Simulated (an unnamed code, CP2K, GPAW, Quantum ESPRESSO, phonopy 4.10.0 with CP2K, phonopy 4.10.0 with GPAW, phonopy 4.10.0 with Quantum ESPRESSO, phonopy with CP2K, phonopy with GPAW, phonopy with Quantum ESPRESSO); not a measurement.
**Osmium (P6_3/mmc): frozen phonons in the unit cell**

Wanted: relaxed cell and Γ modes of Osmium (P6_3/mmc), from more than one program.

Main program and level: Quantum ESPRESSO 7.5; DFT LDA, scalar-relativistic, plane waves, JTH PAW pseudopotentials (first level).

Most raw output is cut from this account.

### 1. The structure

It takes space group P6_3/mmc (No. 194, hexagonal). Conventional cell: a = 2.734 Å, b = 2.734 Å, c = 4.320 Å, α = 90.00°, β = 90.00°, γ = 120.00°. Nearest to Os lie 12 Os at 2.68 to 2.73 Å.

### 2. A probe with smearing

A cheap run with smearing and empty bands tells whether the crystal has a gap, which sets the smearing width and the k meshes later on.

This step: DFT LDA, scalar-relativistic, plane waves, PAW (unnamed code).

File input.yaml:

```yaml
crystal:
  lattice:
    - [2.7341, 0.0, 0.0]
    - [-1.36705, 2.36780006, 0.0]
    - [0.0, 0.0, 4.3197]
  atoms:
    - { symbol: Os, position: [0.33333333, 0.66666667, 0.25] }
    - { symbol: Os, position: [0.66666667, 0.33333333, 0.75] }
kpoints:
  mp_grid: { grid: [9, 9, 4] }
hamiltonian:
  xc: lda
scf:
  occupations: { method: gaussian, width: 0.1 }
output:
  forces: true
  stress: true
  eigenvalues: true
```

Command:

```console
$ dft run input.yaml --threads 4 --pin off --max-ram 9216MiB --backend cpu --events-out ev --progress --plain --runs-dir out
```

The job ended after 0.56 s (4 threads of Intel Xeon Platinum 8259CL at 2.50GHz (Skylake/Cascade Lake), shared host; peak memory 0.34 GiB; 1.2 s of CPU time).

Numbers from this step:

```
pressure          : -8.777 GPa
volume per atom   : 13.98 Å³
gap on the k-mesh : 0 eV
```

No gap opens on this mesh, so smearing is kept; the start stands at -8.8 GPa.

### 3. Relaxing the cell, Quantum ESPRESSO LDA

A level has its own equilibrium cell, which is sought here; levels that aren't relaxed below take the first one's cell. Plane waves with JTH PAW potentials: the basis doesn't move with the atoms and converges with the cutoff.

This step: DFT LDA, scalar-relativistic, plane waves, JTH PAW pseudopotentials (Quantum ESPRESSO 7.5).

File relax.py:

```python
import os
import numpy as np
from ase.io import read, write
from ase.calculators.espresso import Espresso, EspressoProfile
from ase.constraints import FixSymmetry
from ase.optimize import BFGS
from ase.filters import FrechetCellFilter

def calculator(label):
    return Espresso(profile=EspressoProfile(command='mpirun -n 4 pw.x -nk 4', pseudo_dir=os.path.abspath('pseudo')), directory=label,
                    pseudopotentials={'Os': 'Os.upf'}, kpts=(18, 18, 10),
                    input_data=dict(ecutwfc=54.0, ecutrho=270.0, occupations='smearing', smearing='fd', degauss=0.00735, conv_thr=1e-10,
                                    mixing_beta=0.7, electron_maxstep=200, tprnfor=True, tstress=True))

atoms = read('POSCAR')
atoms.set_constraint(FixSymmetry(atoms, symprec=1e-3))
atoms.calc = calculator('relax')
opt = BFGS(FrechetCellFilter(atoms), trajectory='relax.traj')
if not opt.run(fmax=0.002, steps=80):
    raise RuntimeError('relaxation not converged')
print('cell', atoms.cell.cellpar().round(4), 'volume per atom', round(atoms.get_volume() / len(atoms), 4))
```

File POSCAR:

```
Os
 1.0000000000000000
     2.7341000000000002    0.0000000000000000    0.0000000000000000
    -1.3670500000000001    2.3678000600000000    0.0000000000000000
     0.0000000000000000    0.0000000000000000    4.3197000000000001
 Os 
   2
Direct
  0.3333333300000000  0.6666666700000000  0.2500000000000000
  0.6666666700000000  0.3333333300000000  0.7499999999999999
```

Command:

```console
$ python relax.py
```

The steps of the relaxation:

| step | energy less that of the first step (eV) | volume (Å³) |
| --- | --- | --- |
| 1 | 0.0000 | 27.96 |
| 2 | -0.0141 | 27.52 |
| 3 | -0.0146 | 27.42 |
| 4 | -0.0146 | 27.42 |
| 5 | -0.0146 | 27.42 |

| conventional cell, symmetrised | before | after | change |
| --- | --- | --- | --- |
| a (Å) | 2.734 | 2.716 | -0.7 % |
| b (Å) | 2.734 | 2.716 | -0.7 % |
| c (Å) | 4.320 | 4.292 | -0.6 % |
| volume (Å³/atom) | 13.98 | 13.71 | -1.9 % |

Final coordinates:

```xyz
2
Lattice="2.7163 0.0000 0.0000 -1.3581 2.3523 0.0000 0.0000 0.0000 4.2918" Properties=species:S:1:pos:R:3 pbc="T T T"
Os    0.0000    1.5682    1.0729
Os    1.3581    0.7841    3.2188
```

Worked out from the results:

```yaml
volume_per_atom: 13.71 Å³
```

The cutoff is raised for this step, since the stress converges more slowly than the forces and a low one would shrink the cell.

### 4. Forces on displaced atoms, Quantum ESPRESSO LDA (own cell)

At the zone centre all cells move alike, so single atoms of the unit cell are moved, by 0.03 Å along the few directions that symmetry leaves unlike.

File forces.py:

```python
import os
import numpy as np
from ase.io import read, write
from ase.calculators.espresso import Espresso, EspressoProfile
from glob import glob

def calculator(label):
    return Espresso(profile=EspressoProfile(command='mpirun -n 4 pw.x -nk 4', pseudo_dir=os.path.abspath('pseudo')), directory=label,
                    pseudopotentials={'Os': 'Os.upf'}, kpts=(18, 18, 10),
                    input_data=dict(ecutwfc=40.0, ecutrho=200.0, occupations='smearing', smearing='fd', degauss=0.00735, conv_thr=1e-10,
                                    mixing_beta=0.7, electron_maxstep=200, tprnfor=True, tstress=False))

forces = []
for name in sorted(glob('POSCAR-*')):
    atoms = read(name, format='vasp')
    atoms.calc = calculator(name.replace('POSCAR', 'disp'))
    forces.append(atoms.get_forces())
    print(name, 'energy', round(atoms.get_potential_energy(), 6), 'eV  largest force', round(float(abs(forces[-1]).max()), 5), 'eV/A', flush=True)
np.save('forces.npy', np.array(forces))
```

File POSCAR:

```
Os
 1.0000000000000000
     2.7162518720113584    0.0000000000000000    0.0000000000000000
    -1.3581259110056794    2.3523431386726310    0.0000000000000000
     0.0000000000000000    0.0000000000000000    4.2917506000000003
 Os 
   2
Direct
  0.3333333333333333  0.6666666666666666  0.2500000000000000
  0.6666666666666666  0.3333333333333333  0.7500000000000000
```

File displace.py:

```python
import phonopy
from phonopy.interface.calculator import read_crystal_structure, write_supercells_with_displacements

cell, info = read_crystal_structure('POSCAR', interface_mode='vasp')
ph = phonopy.Phonopy(cell, supercell_matrix=[1, 1, 1], primitive_matrix='P')
ph.generate_displacements(distance=0.03)
write_supercells_with_displacements('vasp', ph.supercell, ph.supercells_with_displacements)
ph.save('phonopy_disp.yaml')
print(len(ph.supercells_with_displacements), 'displaced supercells of', len(ph.supercell), 'atoms')
```

Command:

```console
$ python displace.py
$ python forces.py
```

The largest force component is 0.46 eV/Å. The forces are taken at 40 Ry, well under the cutoff of the relaxation, so they carry a larger basis error.

### 5. From forces to phonons, Quantum ESPRESSO LDA (own cell)

Forces over shifts give the constants, symmetry fills in the rest, and the drift of the forces is removed so that the acoustic modes vanish at Γ.

File phonons.py:

```python
import numpy as np
import phonopy

ph = phonopy.load('phonopy_disp.yaml', produce_fc=False, is_nac=False)
f = np.load('forces.npy')
ph.forces = f - f.mean(axis=1, keepdims=True)
ph.produce_force_constants()
ph.symmetrize_force_constants()
ph.run_qpoints([[0, 0, 0]])
print('THz', np.round(ph.qpoints.frequencies[0], 3))
ph.set_irreps([0, 0, 0], degeneracy_tolerance=0.05)
ph.show_irreps()
```

Command:

```console
$ python phonons.py
```

Numbers from this step:

| Quantity | Value |
| --- | --- |
| highest optical zone-centre mode (no LO-TO term) | 227.4 cm⁻¹ |
| lowest optical zone-centre mode | 170.8 cm⁻¹ |

No LO-TO term; unit eigenvectors of the mass-weighted matrix. Modes at Γ:

| mode | frequency (cm⁻¹) |
| --- | --- |
| 1 | 0.0 |
| 2 | 0.0 |
| 3 | 0.0 |
| 4 | 170.9 |
| 5 | 170.9 |
| 6 | 227.4 |

Displacements in mode 5 (170.9 cm⁻¹), the largest set to 1:
```
Os1  0.00  1.00  0.00
Os2  0.00 -1.00  0.00
```

Displacements in mode 6 (227.4 cm⁻¹), the largest set to 1:
```
Os1  0.00  0.00  1.00
Os2  0.00  0.00 -1.00
```

The lowest optical mode at Γ lies at 171 cm⁻¹.

### 6. Relaxing the cell, GPAW LDA

A level has its own equilibrium cell, which is sought here; levels that aren't relaxed below take the first one's cell. Plane waves don't move with the atoms and converge with the cutoff; the PAW setups add fixed atomic parts.

This step: DFT LDA, scalar-relativistic, plane waves, GPAW PAW setups (GPAW 26.7.0).

File relax.py:

```python
import os
import numpy as np
from ase.io import read, write
from gpaw import GPAW, PW, FermiDirac
from ase.constraints import FixSymmetry
from ase.optimize import BFGS
from ase.filters import FrechetCellFilter

def calculator(label):
    return GPAW(mode=PW(650), xc='LDA', kpts={'size': (18, 18, 10), 'gamma': True}, occupations=FermiDirac(0.1),
                convergence={'forces': 1e-4, 'density': 1e-7}, maxiter=200, txt=label + '.txt')

atoms = read('POSCAR')
atoms.set_constraint(FixSymmetry(atoms, symprec=1e-3))
atoms.calc = calculator('relax')
opt = BFGS(FrechetCellFilter(atoms), trajectory='relax.traj')
if not opt.run(fmax=0.002, steps=80):
    raise RuntimeError('relaxation not converged')
print('cell', atoms.cell.cellpar().round(4), 'volume per atom', round(atoms.get_volume() / len(atoms), 4))
```

POSCAR is that of step 4.

Command:

```console
$ mpirun -n 4 gpaw python relax.py
```

Relaxation path:

| step | energy less that of the first step (eV) | volume (Å³) |
| --- | --- | --- |
| 1 | 0.0000 | 27.42 |
| 2 | -0.0038 | 27.20 |
| 3 | -0.0039 | 27.14 |
| 4 | -0.0039 | 27.14 |
| 5 | -0.0039 | 27.14 |

| conventional cell, symmetrised | before | after | change |
| --- | --- | --- | --- |
| a (Å) | 2.716 | 2.707 | -0.3 % |
| b (Å) | 2.716 | 2.707 | -0.3 % |
| c (Å) | 4.292 | 4.277 | -0.3 % |
| volume (Å³/atom) | 13.71 | 13.57 | -1.0 % |

The relaxed structure:

```
Os
1.0
     2.70713    0.00000    0.00000
    -1.35356    2.34444    0.00000
     0.00000    0.00000    4.27676
Os
2
Direct
  0.33333 0.66667 0.25000
  0.66667 0.33333 0.75000
```

Worked out from the results:

| Item | Value |
| --- | --- |
| volume per atom | 13.57 Å³ |

Its volume is 1.0 % below that of the first level. The cutoff is raised for this step, since the stress converges more slowly than the forces and a low one would shrink the cell.

### 7. Forces on displaced atoms, GPAW LDA (own cell)

File forces.py:

```python
import os
import numpy as np
from ase.io import read, write
from gpaw import GPAW, PW, FermiDirac
from glob import glob
from ase.parallel import parprint, world

def calculator(label):
    return GPAW(mode=PW(600), xc='LDA', kpts={'size': (18, 18, 10), 'gamma': True}, occupations=FermiDirac(0.1),
                convergence={'forces': 1e-4, 'density': 1e-7}, maxiter=200, txt=label + '.txt')

forces = []
for name in sorted(glob('POSCAR-*')):
    atoms = read(name, format='vasp')
    atoms.calc = calculator(name.replace('POSCAR', 'disp'))
    forces.append(atoms.get_forces())
    parprint(name, 'energy', round(atoms.get_potential_energy(), 6), 'eV  largest force', round(float(abs(forces[-1]).max()), 5), 'eV/A', flush=True)
if world.rank == 0:
    np.save('forces.npy', np.array(forces))
```

File POSCAR:

```
Os
 1.0000000000000000
     2.7071280965943831    0.0000000000000000    0.0000000000000000
    -1.3535640232971917    2.3444417173831065    0.0000000000000000
     0.0000000000000000    0.0000000000000000    4.2767615999999995
 Os 
   2
Direct
  0.3333333333333333  0.6666666666666666  0.2500000000000000
  0.6666666666666665  0.3333333333333333  0.7500000000000000
```

displace.py is that of step 4.

Command:

```console
$ python displace.py
$ mpirun -n 4 gpaw python forces.py
```

Worked out from the results:

```
net force left over, by displaced cell : 0 eV/Å
```

The largest force component is 0.45 eV/Å.

### 8. Force constants by phonopy, GPAW LDA (own cell)

phonons.py is that of step 5.

Command:

```console
$ python phonons.py
```

Numbers from this step:

* highest optical zone-centre mode (no LO-TO term): 225.1 cm⁻¹
* lowest optical zone-centre mode: 171.8 cm⁻¹

No LO-TO term; unit eigenvectors of the mass-weighted matrix. Modes at Γ:

| mode | frequency (cm⁻¹) |
| --- | --- |
| 1 | 0.0 |
| 2 | 0.0 |
| 3 | 0.0 |
| 4 | 171.8 |
| 5 | 171.8 |
| 6 | 225.1 |

The highest optical mode goes from 227.4 cm⁻¹ in the first level to 225.1 cm⁻¹, in a cell 1.0 % smaller.

### 9. The two compared: Quantum ESPRESSO LDA JTH PAW 40 (own cell) and GPAW LDA 600 (own cell)

Modes are matched by rank at each shared wavevector, so modes of unlike symmetry can be paired where their order differs.

Worked out from the results:

```
root-mean-square difference : 1.56 cm⁻¹
largest difference          : 2.33 cm⁻¹
```

Mode numbers are those of the first run; the acoustic modes at Γ are left out. Frequencies side by side, by row:

| q (reciprocal lattice) | mode | Quantum ESPRESSO LDA JTH PAW 40 (own cell) (cm⁻¹) | GPAW LDA 600 (own cell) (cm⁻¹) |
| --- | --- | --- | --- |
| 0 0 0 | 4 | 170.8 | 171.8 |
| 0 0 0 | 5 | 170.8 | 171.8 |
| 0 0 0 | 6 | 227.4 | 225.1 |

The largest difference on the solved modes is 2.3 cm⁻¹, 1.0 % of the first level's highest frequency.

### 10. Forces on displaced atoms, CP2K LDA DZVP-MOLOPT-SR-GTH

Gaussian orbitals (DZVP-MOLOPT-SR-GTH) carry the states and a plane-wave grid the density; both limit the forces.

This step: DFT LDA, Gaussian and plane waves, DZVP-MOLOPT-SR-GTH basis, GTH pseudopotentials (CP2K 2026.2).

File forces.py:

```python
import os
import numpy as np
from ase.io import read, write
from ase.units import Rydberg
from ase.calculators.cp2k import CP2K
from glob import glob

INP = '''&FORCE_EVAL
 &DFT
  &XC
   &XC_FUNCTIONAL PADE
   &END
  &END
  &MGRID
   REL_CUTOFF 60
  &END
  &QS
   EPS_DEFAULT 1E-12
  &END
  &KPOINTS
   SCHEME MONKHORST-PACK 18 18 10
   GAMMA_CENTERED T
  &END
  &SCF
   EPS_SCF 2E-8
   SCF_GUESS ATOMIC
   ADDED_MOS 8
   &DIAGONALIZATION
   &END
   &MIXING
    METHOD BROYDEN_MIXING
    ALPHA 0.2
    NBUFFER 10
   &END
   &SMEAR
    METHOD FERMI_DIRAC
    ELECTRONIC_TEMPERATURE 1160
   &END
  &END
 &END
&END'''

def calculator(label):
    return CP2K(command='mpirun -n 4 cp2k.psmp -s', label=label, xc=None, basis_set='DZVP-MOLOPT-SR-GTH', basis_set_file='BASIS_MOLOPT',
                potential_file='GTH_POTENTIALS', pseudo_potential='GTH-PADE', cutoff=800 * Rydberg, max_scf=200,
                stress_tensor=False, print_level='MEDIUM', inp=INP)

forces = []
for name in sorted(glob('POSCAR-*')):
    atoms = read(name, format='vasp')
    atoms.calc = calculator(name.replace('POSCAR', 'disp'))
    forces.append(atoms.get_forces())
    print(name, 'energy', round(atoms.get_potential_energy(), 6), 'eV  largest force', round(float(abs(forces[-1]).max()), 5), 'eV/A', flush=True)
    atoms.calc.close()
np.save('forces.npy', np.array(forces))
```

File POSCAR:

```
Os
 1.0000000000000000
     2.7162518720113584    0.0000000000000000    0.0000000000000000
    -1.3581259110056794    2.3523431386726310    0.0000000000000000
     0.0000000000000000    0.0000000000000000    4.2917506000000003
 Os 
   2
Direct
  0.3333333333333333  0.6666666666666666  0.2500000000000000
  0.6666666666666666  0.3333333333333333  0.7500000000000000
```

displace.py is that of step 7.

Command:

```console
$ python displace.py
$ python forces.py
```

The largest force component is 0.48 eV/Å.

### 11. From forces to phonons, CP2K LDA DZVP-MOLOPT-SR-GTH

phonons.py is that of step 8.

Command:

```console
$ python phonons.py
```

Worked out from the results:

| Item | Value |
| --- | --- |
| highest optical zone-centre mode (no LO-TO term) | 233.2 cm⁻¹ |
| lowest optical zone-centre mode | 174 cm⁻¹ |

No LO-TO term; unit eigenvectors of the mass-weighted matrix. Modes at Γ:

| mode | frequency (cm⁻¹) |
| --- | --- |
| 1 | 0.0 |
| 2 | 0.0 |
| 3 | 0.0 |
| 4 | 174.0 |
| 5 | 174.0 |
| 6 | 233.2 |

Displacements in mode 5 (174.0 cm⁻¹), the largest set to 1:
```
Os1  0.00  1.00  0.00
Os2  0.00 -1.00  0.00
```

Displacements in mode 6 (233.2 cm⁻¹), the largest set to 1:
```
Os1  0.00  0.00  1.00
Os2  0.00  0.00 -1.00
```

The highest optical mode goes from 227 cm⁻¹ in the first level to 233 cm⁻¹ in the same cell.

### 12. The two compared: Quantum ESPRESSO LDA JTH PAW 40 (own cell) and CP2K LDA DZVP-MOLOPT-SR-GTH 800

Modes are paired by rank here, not by symmetry.

Numbers from this step:

| Quantity | Value |
| --- | --- |
| root-mean-square difference | 4.24 cm⁻¹ |
| largest difference | 5.84 cm⁻¹ |

Mode numbers are those of the first run; the acoustic modes at Γ are left out. Frequencies side by side, by row:

| q (reciprocal lattice) | mode | Quantum ESPRESSO LDA JTH PAW 40 (own cell) (cm⁻¹) | CP2K LDA DZVP-MOLOPT-SR-GTH 800 (cm⁻¹) |
| --- | --- | --- | --- |
| 0 0 0 | 4 | 170.8 | 174 |
| 0 0 0 | 5 | 170.8 | 174 |
| 0 0 0 | 6 | 227.4 | 233.2 |

The largest difference on the solved modes is 5.8 cm⁻¹, 2.6 % of the first level's highest frequency, between 227 and 233 cm⁻¹ as paired by rank.

### 13. The ladder

Results are set side by side.

Optical modes at the zone centre, no LO-TO term. Levels:

| level | volume (Å³/atom) | highest (cm⁻¹) | median (cm⁻¹) | lowest optical (cm⁻¹) | imaginary modes |
| --- | --- | --- | --- | --- | --- |
| Quantum ESPRESSO LDA JTH PAW 40 (own cell) | 13.71 | 227.4 | 170.8 | 170.8 | 0 |
| GPAW LDA 600 (own cell) | 13.57 | 225.1 | 171.8 | 171.8 | 0 |
| CP2K LDA DZVP-MOLOPT-SR-GTH 800 | 13.71 | 233.2 | 174 | 174 | 0 |

The highest mode spans 225.1 to 233.2 cm⁻¹ over the rows.

### 14. Outcome

* space group after relaxation: P6_3/mmc
* highest and lowest optical mode, Quantum ESPRESSO LDA JTH PAW 40 (own cell): 227 and 171 cm⁻¹
* highest and lowest optical mode, GPAW LDA 600 (own cell): 225 and 172 cm⁻¹
* highest and lowest optical mode, CP2K LDA DZVP-MOLOPT-SR-GTH 800: 233 and 174 cm⁻¹
* highest optical zone-centre mode (no LO-TO term) (first level): 227.4 cm⁻¹

In words: With Quantum ESPRESSO LDA the optical modes of Osmium at the zone centre run from 171 to 227 cm⁻¹, so it is stable at Γ. In the first level's cell, CP2K LDA DZVP-MOLOPT-SR-GTH 800 misses Quantum ESPRESSO LDA JTH PAW 40 by 1.9 % of its highest frequency (root mean square). Each in its own relaxed cell, GPAW LDA 600 misses Quantum ESPRESSO LDA JTH PAW 40 by 0.69 % of its highest frequency (root mean square). GPAW LDA 600 (own cell) and CP2K LDA DZVP-MOLOPT-SR-GTH 800 stand 2.2 % apart by the same measure. Where modes are paired by rank, a crossing of modes can hide larger changes than these shares show. No row of the table has an imaginary mode at the zone centre; other wavevectors were not solved. These are harmonic frequencies at zero temperature: anharmonic shifts and linewidths and thermal expansion are left out. Spin-orbit coupling is left out, which can matter for the heavy elements here. In a metal the frequencies hang on the k mesh and the smearing, most of all near Kohn anomalies. The electrons are smeared by 0.0999611 and 0.1 eV in the forces, which acts like an electron temperature; in a metal or semimetal, modes can move by several per cent with it and with the k mesh.

[Host names and launcher messages were left out of these logs when they were recorded.]

[Logs are printed without paths, hosts, clocks, repeated set-up lines and the standing remarks that a program may print on its own settings, such as how far it seeks lower states.]

[Hosts, paths, dates, database ids (printed as entryN), source tags and the programs' standing remarks are cut or masked in the printed files.]
